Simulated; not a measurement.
**Functionals and the couplings of LaBi (Fm-3m)**

Aim: see how the functional changes the couplings of LaBi (Fm-3m) at the wavevectors of a 2×2×2 supercell.

Calculated with an electronic-structure code; DFT PBEsol, scalar-relativistic, plane waves, PAW, in the first sound run; inputs show where later runs differ.

## Step 1: Starting point

The structure is cubic, space group Fm-3m (No. 225). Conventional cell: a = 6.565 Å, b = 6.565 Å, c = 6.565 Å, α = 90.00°, β = 90.00°, γ = 90.00°. Nearest to La lie 6 Bi at 3.28 Å. Nearest to Bi lie 6 La at 3.28 Å. Farther neighbours are not listed.

Structure file:

```cif
data_structure
_symmetry_space_group_name_H-M 'P 1'
_symmetry_Int_Tables_number 1
_cell_length_a 4.6422
_cell_length_b 4.6422
_cell_length_c 4.6422
_cell_angle_alpha 60.000
_cell_angle_beta 60.000
_cell_angle_gamma 60.000
_cell_volume 70.74
loop_
_atom_site_label
_atom_site_type_symbol
_atom_site_fract_x
_atom_site_fract_y
_atom_site_fract_z
_atom_site_occupancy
La1 La 0.00000 0.00000 0.00000 1
Bi2 Bi 0.50000 0.50000 0.50000 1
```

## Step 2: Relaxing cell and atoms

Lattice constant and positions set the bands and the force constants, so the cell is relaxed first.

The input, input.yaml:

```yaml
crystal:
  lattice:
    - [0.0, 3.2825, 3.2825]
    - [3.2825, 0.0, 3.2825]
    - [3.2825, 3.2825, 0.0]
  atoms:
    - { symbol: La, position: [0.0, 0.0, 0.0] }
    - { symbol: Bi, position: [0.5, 0.5, 0.5] }
kpoints:
  mp_grid: { grid: [8, 8, 8] }
hamiltonian:
  xc: pbesol
scf:
  occupations: { method: gaussian, width: 0.1 }
output:
  forces: true
  stress: true
  eigenvalues: true
  write_density: true
  write_potential: true
  elf: true
  volumetric_format: npy
relax:
  adjacent_minimum: "off"
  f_tol: 0.005
  max_steps: 80
  cell: { stress_tol: 0.05 }
```

Launch:

```console
dft run input.yaml --threads 8 --pin off --max-ram 20480MiB --backend cpu --events-out ev --progress --plain --runs-dir out
```

Numbers of over 12 decimals in the logs are rounded to 6 here.

What it wrote:

```text
[the first part of the log is left out]
  E_xc         = -288.024979
  E_vxc        = -290.870424  (∫ρ·V_xc dr)
  E_paw        = -15839.317192  (= ΣΔE_a)
  E_vpaw       = -353.242641  (= ΣTr[D̂ρ^β])
  E_aug_tail   = -0.000475  (compensation charges beyond the density's cutoff)
  E_ewald      = -2136.814084
  E_core_change = 0.259262  (= ΣΔE_core)
  E_smearing   = -0.001683  (= −TS)
  E_closure    = 0.000000  (closes the sum)
  Σ components = -18405.402056   (vs F -18405.402056, Δ=0.00e0)
--- Forces (eV/Å), atoms counted from 1 ---
  atom   1  La    -0.00000000    -0.00000000    -0.00000000
  atom   2  Bi     0.00000000    -0.00000000    -0.00000000
  max |Σ_I F_I| component: 6.98e-28 eV/Å
--- Stress (GPa, compression-positive) ---
       -0.000287      -0.000000      -0.000000
       -0.000000      -0.000287       0.000000
       -0.000000      -0.000000      -0.000287
  P = ⅓ Tr σ = -0.0003 GPa (-0.003 kbar)
--- Band table (eV; the first three rows and the last of 29) ---
  k-point 0: bands = ["-22.4798", "-11.4669", "-11.4669", "-11.4135", "-11.4135", "-11.4135", "-6.0978", "-6.0978", "-6.0978", "-0.3105", "10.4359", "10.4359", "10.4359", "11.3971", "11.3971", "11.3971", "11.9289"]
  k-point 1: bands = ["-22.4774", "-11.4697", "-11.4697", "-11.4135", "-11.4127", "-11.4127", "-6.1546", "-6.0923", "-6.0923", "-0.1636", "9.5115", "9.9458", "9.9458", "11.4046", "11.5583", "11.5583", "12.0781"]
  k-point 2: bands = ["-22.4713", "-11.4765", "-11.4765", "-11.4134", "-11.4104", "-11.4104", "-6.2843", "-6.0788", "-6.0788", "0.2022", "8.1879", "9.2123", "9.2123", "11.4619", "11.8494", "11.8494", "12.2144"]
  k-point 28: bands = ["-22.4597", "-11.4769", "-11.4555", "-11.4101", "-11.4101", "-11.4015", "-6.2546", "-6.2546", "-6.1901", "0.3699", "8.3895", "8.7219", "8.7219", "11.7707", "11.7707", "12.1426", "12.1426"]
--- Relaxed structure (3 steps of the walk, 3 accepted, 1 SCFs on fresh bases) ---
  F+E_penalty+E_count = -18405.40205600 eV   max|allowed force component| = 3.576e-28 eV/Å   (the final SCF, on the basis selected at the relaxed cell)
  cell:  # Å, volume = 70.4720 Å³
    - [0, 3.278401, 3.278401]
    - [3.278401, 0, 3.278401]
    - [3.278401, 3.278401, 0]
  atoms:
    - { symbol: La, position: [0, 0, 0] }
    - { symbol: Bi, position: [0.500000, 0.500000, 0.500000] }
```

It took 1.7 s on 8 threads of Arm Neoverse V2, shared host; peak memory 0.46 GiB.

Relaxation path:

```
step  energy less that of the first step (eV)  largest force component (eV/Å)  pressure (GPa)  volume (Å³)
   1                                   0.0000                          0.0000           -0.20        70.74
   2                                  -0.0001                          0.0000            0.12        70.32
   3                                  -0.0002                          0.0000            0.00        70.47
   4                                  -0.0002                          0.0000            0.00        70.47
```

The log counts 1 steps on a newly chosen plane-wave basis, not all of them marked here; energy and pressure can jump at such steps.

```csv
"conventional cell, symmetrised",before,after,change
a (Å),6.565,6.557,-0.1 %
b (Å),6.565,6.557,-0.1 %
c (Å),6.565,6.557,-0.1 %
volume (Å³/atom),35.37,35.24,-0.4 %
```

The relaxed structure:

```xyz
2
Lattice="0.0000 3.2784 3.2784 3.2784 0.0000 3.2784 3.2784 3.2784 0.0000" Properties=species:S:1:pos:R:3 pbc="T T T"
La    0.0000    0.0000    0.0000
Bi    3.2784    3.2784    3.2784
```

Numbers from this step:

```yaml
pressure: -2.87e-4 GPa
volume_per_atom: 35.24 Å³/atom
metallic_on_mesh: yes
gap_on_the_k_mesh: 0 eV
```

ELF in the ac plane of the conventional cell at fractional y = 0.000, with atoms of La and Bi within 0.2 Å of it. It is the smooth field of the valence electrons, not physical close to the nuclei.

Ten even steps from '_' (0.09) to '@' (0.81), each cell a mean:
```
::##@@++::++==--____..==++--::%%@@--
@@@@%%::..++++==--::====++--..++@@@@
%%##--__..++**++====++++++--__..++%%
--::____..--++++++++++++==..____..::
------::........::::::........------
++++++++::____::++++--..__..==++++++
====++++--__--%%@@@@@@++....++++====
..::==++--::##@@##**@@@@--::++++==..
....==++----%%@@::__**@@++::++==::__
__..==++--::%%@@--::##@@++::++==--__
::====++--..++@@@@@@@@%%::..++++==--
==++++++--__..++%%%%##--__..++**++==
++++++==..____..::--::____..--++++++
::::........------------::........::
++--..__..==++++++++++++++::____::++
@@@@++....++++========++++--__--%%@@
**@@@@--::++++==....::==++--::##@@##
__**@@++::++==::__....==++----%%@@::
```
Columns run along a (6.6 Å), rows up along c (6.6 Å), edges of the conventional cell, whose origin can differ from the input's. Atoms in or near the plane, at fractional coordinates: La at (0.00, 0.00), La at (0.50, 0.50), Bi at (0.50, 0.00), Bi at (0.00, 0.50).

Valence density in the ac plane of the conventional cell at fractional y = 0.000, with atoms of La and Bi within 0.2 Å of it. It is the smooth field of the valence electrons, not physical close to the nuclei.

Values in e/Å³, 10 rows by 16 columns, each cell a mean:
```
1.6 1.5 0.7 0.2 0.2 0.4 1.8 4.5 5.2 3.0 0.7 0.3 0.2 0.4 1.2 1.6
0.7 0.5 0.2 0.1 0.1 0.2 0.4 0.6 0.7 0.5 0.2 0.1 0.1 0.1 0.3 0.6
0.2 0.2 0.1 0.1 0.1 0.1 0.1 0.2 0.2 0.2 0.1 0.1 0.1 0.1 0.2 0.2
1.4 0.8 0.3 0.2 0.1 0.2 0.5 0.9 1.0 0.7 0.3 0.1 0.1 0.2 0.5 1.2
6.4 3.7 0.8 0.3 0.2 0.5 1.4 1.6 1.5 1.6 0.8 0.3 0.2 0.5 2.3 5.6
5.2 3.0 0.7 0.3 0.2 0.4 1.2 1.6 1.6 1.5 0.7 0.2 0.2 0.4 1.8 4.5
0.7 0.5 0.2 0.1 0.1 0.1 0.3 0.6 0.7 0.5 0.2 0.1 0.1 0.2 0.4 0.6
0.2 0.2 0.1 0.1 0.1 0.1 0.2 0.2 0.2 0.2 0.1 0.1 0.1 0.1 0.1 0.2
1.0 0.7 0.3 0.1 0.1 0.2 0.5 1.2 1.4 0.8 0.3 0.2 0.1 0.2 0.5 0.9
1.5 1.6 0.8 0.3 0.2 0.5 2.3 5.6 6.4 3.7 0.8 0.3 0.2 0.5 1.4 1.6
```
Columns run along a (6.6 Å), rows up along c (6.6 Å), edges of the conventional cell, whose origin can differ from the input's. Atoms in or near the plane, at fractional coordinates: La at (0.00, 0.00), La at (0.50, 0.50), Bi at (0.50, 0.00), Bi at (0.00, 0.50).

Electrostatic potential energy in the ac plane of the conventional cell at fractional y = 0.000, with atoms of La and Bi within 0.2 Å of it. With pseudopotentials it is smooth inside the atoms' cores, unlike the true potential.

Values in eV, 10 rows by 16 columns, each cell a mean:
```
-28 -32  -9   6  10   4 -26 -63 -69 -45  -4   9   9   0 -26 -32
 -8  -2   6  11  12  11   6  -2  -4   3  10  12  12   8   2  -6
  8  10  12  13  13  12  10   8   8   9  11  13  13  12  10   9
-17  -5   7  11  11   7  -4 -16 -19 -10   3  10  12  10   1 -13
-77 -56  -7   8   8  -2 -30 -27 -19 -35 -12   5   9   2 -35 -73
-69 -45  -4   9   9   0 -26 -32 -28 -32  -9   6  10   4 -26 -63
 -4   3  10  12  12   8   2  -6  -8  -2   6  11  12  11   6  -2
  8   9  11  13  13  12  10   9   8  10  12  13  13  12  10   8
-19 -10   3  10  12  10   1 -13 -17  -5   7  11  11   7  -4 -16
-19 -35 -12   5   9   2 -35 -73 -77 -56  -7   8   8  -2 -30 -27
```
Columns run along a (6.6 Å; values clipped at the 3rd and 97th percentile), rows up along c (6.6 Å), edges of the conventional cell, whose origin can differ from the input's. Atoms in or near the plane, at fractional coordinates: La at (0.00, 0.00), La at (0.50, 0.50), Bi at (0.50, 0.00), Bi at (0.00, 0.50).

The largest force is now zero by symmetry and the largest stress component 2.9e-4 GPa, small enough for phonons.

## Step 3: Couplings from displaced supercells: Gaussian smearing of 0.3 eV

Displaced supercells give the couplings at their own wavevectors under any functional, without linear response.

The input, input.yaml:

```yaml
crystal:
  lattice:
    - [0.0, 3.2784014517, 3.2784014517]
    - [3.2784014517, 0.0, 3.2784014517]
    - [3.2784014517, 3.2784014517, 0.0]
  atoms:
    - { symbol: La, position: [0.0, 0.0, 0.0] }
    - { symbol: Bi, position: [0.5, 0.5, 0.5] }
kpoints:
  mp_grid: { grid: [8, 8, 8] }
hamiltonian:
  xc: pbesol
scf:
  occupations: { method: gaussian, width: 0.3 }
output:
  eigenvalues: true
phonons:
  method: fd
  supercell: [2, 2, 2]
  temperatures: { t_max: 1000, t_step: 50 }
  qpath:
    path:
      - [[0.0, 0.0, 0.0], [0.5, 0.0, 0.5], [0.625, 0.25, 0.625]]
      - [[0.375, 0.375, 0.75], [0.0, 0.0, 0.0], [0.5, 0.5, 0.5], [0.5, 0.25, 0.75], [0.5, 0.0, 0.5]]
    npoints: 10
  commensurate_couplings: { mesh: [16, 16, 16] }
```

What it wrote:

```text
[...]
Crystal: 16 atoms, lattice volume = 563.776 Å³
Basis set: ecut = 420 eV, 11017 PW (Γ), exchange–correlation on 128×128×128 points (8 copies of the dense FFT grid, shifted against one another)
Bands: 136, of which v1, the nominal top of the filled ones, is band 104 counted from 1 (103 counted from 0)
Symmetry: 384 space group operations
k-points: 8 of 64
[...]
SCF iter   1: F=—  HF=-147243.265351 eV  |F-HF|=—  |Δ(HF+E_count)|=         —  Δρ=4.75e-8  dr2=4.40e-12  ethr=1.00e-12  ⟨swp⟩=3.0  Hψ=2784  notcnv=0
[...]
SCF iter   2: F=-147243.265351 eV  HF=-147243.265351 eV  |F-HF|=0.00e0  |Δ(HF+E_count)|=  5.82e-11  Δρ=2.44e-8  dr2=7.95e-13  ethr=1.00e-12  ⟨swp⟩=3.9  Hψ=2829  notcnv=0
SCF 1 converged in 2 iterations: F = -147243.265351 eV  dr2 = 7.95e-13
[...]
Crystal: 2 atoms, lattice volume = 70.472 Å³
Basis set: ecut = 420 eV, 1411 PW (Γ), exchange–correlation on 64×64×64 points (8 copies of the dense FFT grid, shifted against one another)
Bands: 17, of which v1, the nominal top of the filled ones, is band 13 counted from 1 (12 counted from 0)
Symmetry: 48 space group operations
k-points: 29 of 512
[...]
SCF iter   1: F=—  HF=-18405.409378 eV  |F-HF|=—  |Δ(HF+E_count)|=         —  Δρ=1.82e-3  dr2=3.85e-3  ethr=1.77e-3  ⟨swp⟩=3.7  Hψ=2066  notcnv=0
[...]
SCF iter   7: F=-18405.408169 eV  HF=-18405.408169 eV  |F-HF|=3.64e-12  |Δ(HF+E_count)|=   1.62e-9  Δρ=3.73e-7  dr2=4.48e-11  ethr=1.00e-12  ⟨swp⟩=2.5  Hψ=1826  notcnv=0
SCF 2 converged in 7 iterations: F = -18405.408169 eV  dr2 = 4.48e-11
[...]
NSCF: frozen V_eff on 145 k-points
[...]
iter 1 solved again at ethr=2.78e-7 eV; its pass at ethr=3.10e-3 eV (dr2=7.22e-5 eV) is discarded
SCF iter   1: F=—  HF=-18405.408170 eV  |F-HF|=—  |Δ(HF+E_count)|=         —  Δρ=1.81e-6  dr2=3.95e-9  ethr=2.78e-7  ⟨swp⟩=3.9  Hψ=3621  notcnv=0
eigensolver tolerance schedule: the retry pair's looser diagonalisation over-reported the residual by 18256.57 of it (diagonalisation noise at an unbounded share of the residual, at the tolerance the schedule requests for it); recorded, not acted on — ethr = c·dr2/N_el stays at c = 1.0e-1
[...]
SCF iter   2: F=-18405.408169 eV  HF=-18405.408169 eV  |F-HF|=4.58e-9  |Δ(HF+E_count)|=   1.17e-6  Δρ=1.68e-6  dr2=5.41e-9  ethr=1.52e-11  ⟨swp⟩=6.7  Hψ=2558  notcnv=0
SCF 3 converged in 2 iterations: F = -18405.408169 eV  dr2 = 5.41e-9
Symmetry: 8 space group operations
k-points: 13 of 64 (time reversal used)
[...]
SCF iter   8: F=-147243.265334 eV  HF=-147243.265334 eV  |F-HF|=2.91e-11  |Δ(HF+E_count)|=    0.00e0  Δρ=1.38e-8  dr2=2.98e-12  ethr=1.00e-12  ⟨swp⟩=6.2  Hψ=8734  notcnv=0
SCF 4 converged in 8 iterations: F = -147243.265334 eV  dr2 = 2.98e-12
[...]
SCF iter   8: F=-147243.265336 eV  HF=-147243.265336 eV  |F-HF|=2.91e-11  |Δ(HF+E_count)|=    0.00e0  Δρ=8.14e-9  dr2=4.94e-13  ethr=1.00e-12  ⟨swp⟩=6.2  Hψ=8310  notcnv=0
SCF 5 converged in 8 iterations: F = -147243.265336 eV  dr2 = 4.94e-13
[...]
SCF converged after 2 iterations
Free energy (F): -147243.265351 eV
[...]
Internal energy: -147243.135174 eV  (E = F + TS)
E sigma→0 (E₀):  -147243.200262 eV
Entropy (-TS):   -0.130177 eV (-8.136 meV/atom)
Fermi energy:    10.213326 eV
[...]
--- Band table (eV; the first three rows and the last of 8) ---
  k-point 0: bands = [... 100 lower, 9.9093, 9.9093, 9.9093, 9.9093, 10.4354, 10.4354, 10.4354, 11.3978, ... 28 higher]
  k-point 1: bands = [... 100 lower, 9.6401, 9.6401, 9.9452, 9.9452, 10.5263, 10.5263, 10.5263, 11.4056, ... 28 higher]
  k-point 2: bands = [... 100 lower, 9.2116, 9.2116, 9.2116, 9.2116, 11.2013, 11.2013, 11.2013, 11.2013, ... 28 higher]
  k-point 7: bands = [... 100 lower, 9.3286, 9.3286, 9.3286, 9.3286, 11.2014, 11.2014, 11.2014, 11.2014, ... 28 higher]
--- Phonons: 2 displaced members + reference (amplitude 0.0025 Å, Σ member SCF iterations 16) ---
  symmetry images taken by strict's conditions (phonons.symmetry_images: auto; settled by the electron–phonon couplings asked for (phonons.commensurate_couplings))
  ASR residual: 1.389e-4 → 0.000e0 eV/Å²; symmetrization residual: 7.856e-5 eV/Å²
  largest component of a force at the reference: 6.6e-28 eV/Å
  ASR residual per site (eV/Å²): 3.91e-5 1.39e-4
  Γ frequencies (cm⁻¹): 0.00 0.00 0.00 110.12 110.12 110.12
  density of states and harmonic sums: on the 16×16×16 q-mesh, interpolated from the force constants of a 2×2×2 supercell (no non-analytic term)
  largest difference from the sums on the solved wave vectors: F 8.96e-2 eV, S 1.22e-4 and C_V 3.23e-5 eV/K
  zero-point energy: 0.032799 eV/cell   skipped modes (ω ≤ 0): 3   left out of the sums: 1.22e-4 of the cell's modes: C_V's classical limit lies that fraction below 3 k_B per atom; for a crystal, a wire or a layer, F and S can be off by more, and a phonons.interpolated_qmesh denser along its periods is the remedy for the sampling
--- Electron–phonon couplings at the supercell's wavevectors ---
  state of the undisplaced supercell: not shown to be the lowest; the run lists against it: phonon_interpolation_lacks_dipole_term
  width 0.196 eV: 0.1177 states/eV per spin and cell of the deck; 1.1 effective pairs of levels carry the sum of the wavevector with the fewest (too few for a mean over the Fermi surface: type a denser kpoints.mp_grid, or phonons.commensurate_couplings.mesh where the run serves it)
[...]
the sum of the mean-square elements of a wavevector's modes changes by up to 495 % from one width to the next
  largest symmetry spillage (the part of a state that a symmetry operation carries out of the states read, times the state's relative weight): 2.7e-15; largest part of a state at the Fermi level at other wavevectors: 4.4e-15; largest part that the displaced supercells' bands leave out of one (if empty, times its weight): 1.7e-6; largest element of a rigid motion over the largest of one site's: 1.4e-15
--- Electron–phonon couplings at the supercell's wavevectors, on the mesh [16, 16, 16] ---
  state of the deck's cell: not shown to be the lowest (behind its own solve no lower one is searched for)
  the Fermi level of this mesh's own levels, counted from the SCF's: 0.0119 eV
[...]
```

Elapsed: 32 s, on 8 threads; peak memory 3.3 GiB; 4 min of CPU time.

Reading the cycles: dr2 is the Hartree energy of the density residual (eV), the measure of convergence; HF is the Harris–Foulkes estimate of the energy, which meets the free energy F at convergence.

This step gave:

- gap by band count: 0 eV
- zero point energy: 0.03280 eV/cell
- share of imaginary modes in the plain interpolation between solved wavevectors: 0
- highest frequency, solved or plainly interpolated: 134.8 cm⁻¹
- Debye temperature (second moment): 171 K

At the supercell's wavevectors; few wavevectors, no converged lambda. Couplings at the supercell's wavevectors:

```
channel  q1   q2   q3  star  mode  omega (meV)  lambda, width 0.196 eV  lambda, width 0.393 eV  <D²> (eV/Å)², width 0.196 eV  <D²> (eV/Å)², width 0.393 eV
      1   0    0    0     1     4        13.65                 0.05629                    0.21                        0.1473                        0.8769
      1   0    0    0     1     5        13.65                 0.05629                    0.21                        0.1473                        0.8769
      1   0    0    0     1     6        13.65                 0.05629                    0.21                        0.1473                        0.8769
      1   0    0  0.5     4     1        9.898                2.45e-17                 3.43e-6                        0.1035                         0.145
      1   0    0  0.5     4     2        9.898                2.45e-17                 3.43e-6                        0.1035                         0.145
      1   0    0  0.5     4     3        11.36                5.49e-18                 1.40e-6                       0.03053                       0.07814
      1   0    0  0.5     4     4        11.51                1.94e-17                 1.70e-6                       0.07355                        0.0647
      1   0    0  0.5     4     5        11.51                1.94e-17                 1.70e-6                       0.07355                        0.0647
      1   0    0  0.5     4     6        16.72                1.69e-17                 3.23e-6                        0.1352                        0.2583
      1   0  0.5  0.5     3     1        5.775                 0.05513                  0.1089                        0.1182                        0.1651
      1   0  0.5  0.5     3     2        5.775                 0.05513                  0.1089                        0.1182                        0.1651
      1   0  0.5  0.5     3     3        7.294                 0.02707                 0.06705                        0.0938                        0.1644
      1   0  0.5  0.5     3     4        14.07                  0.3098                  0.1854                         3.345                         1.416
      1   0  0.5  0.5     3     5        14.07                  0.3098                  0.1854                         3.345                         1.416
      1   0  0.5  0.5     3     6        15.09                0.003062                 0.00469                       0.03758                       0.04072
```

At the supercell's wavevectors; few wavevectors, no converged lambda. The same on a denser k mesh:

| channel | q1 | q2 | q3 | star | mode | omega (meV) | lambda, width 0.196 eV | lambda, width 0.393 eV | <D²> (eV/Å)², width 0.196 eV | <D²> (eV/Å)², width 0.393 eV |
| --- | --- | --- | --- | --- | --- | --- | --- | --- | --- | --- |
| 1 | 0 | 0 | 0 | 1 | 4 | 13.65 | 0.05783 | 0.1454 | 0.1337 | 0.6393 |
| 1 | 0 | 0 | 0 | 1 | 5 | 13.65 | 0.05783 | 0.1454 | 0.1337 | 0.6393 |
| 1 | 0 | 0 | 0 | 1 | 6 | 13.65 | 0.05783 | 0.1454 | 0.1337 | 0.6393 |
| 1 | 0 | 0 | 0.5 | 4 | 1 | 9.898 | 1.14e-17 | 3.28e-6 | 0.06406 | 0.1484 |
| 1 | 0 | 0 | 0.5 | 4 | 2 | 9.898 | 1.14e-17 | 3.28e-6 | 0.06406 | 0.1484 |
| 1 | 0 | 0 | 0.5 | 4 | 3 | 11.36 | 3.83e-18 | 1.64e-6 | 0.02842 | 0.09754 |
| 1 | 0 | 0 | 0.5 | 4 | 4 | 11.51 | 1.39e-17 | 1.66e-6 | 0.0704 | 0.06734 |
| 1 | 0 | 0 | 0.5 | 4 | 5 | 11.51 | 1.39e-17 | 1.66e-6 | 0.0704 | 0.06734 |
| 1 | 0 | 0 | 0.5 | 4 | 6 | 16.72 | 2.65e-17 | 4.00e-6 | 0.2824 | 0.3434 |
| 1 | 0 | 0.5 | 0.5 | 3 | 1 | 5.775 | 0.1651 | 0.1133 | 0.1613 | 0.1703 |
| 1 | 0 | 0.5 | 0.5 | 3 | 2 | 5.775 | 0.1651 | 0.1133 | 0.1613 | 0.1703 |
| 1 | 0 | 0.5 | 0.5 | 3 | 3 | 7.294 | 0.05714 | 0.06187 | 0.09029 | 0.1503 |
| 1 | 0 | 0.5 | 0.5 | 3 | 4 | 14.07 | 0.3864 | 0.2088 | 1.902 | 1.58 |
| 1 | 0 | 0.5 | 0.5 | 3 | 5 | 14.07 | 0.3864 | 0.2088 | 1.902 | 1.58 |
| 1 | 0 | 0.5 | 0.5 | 3 | 6 | 15.09 | 0.001511 | 0.003323 | 0.008455 | 0.02859 |

Among the solved wavevectors the lowest mode, translations apart, is 46.6 cm⁻¹, so these are real on this k mesh.

(Part 1 of 2 ends here.)

[Logs are printed without paths, hosts, clocks, repeated set-up lines and the standing remarks that a program may print on its own settings, such as how far it seeks lower states.]

[Hosts, paths, dates, database ids (printed as entryN), source tags and the programs' standing remarks are cut or masked in the printed files.]
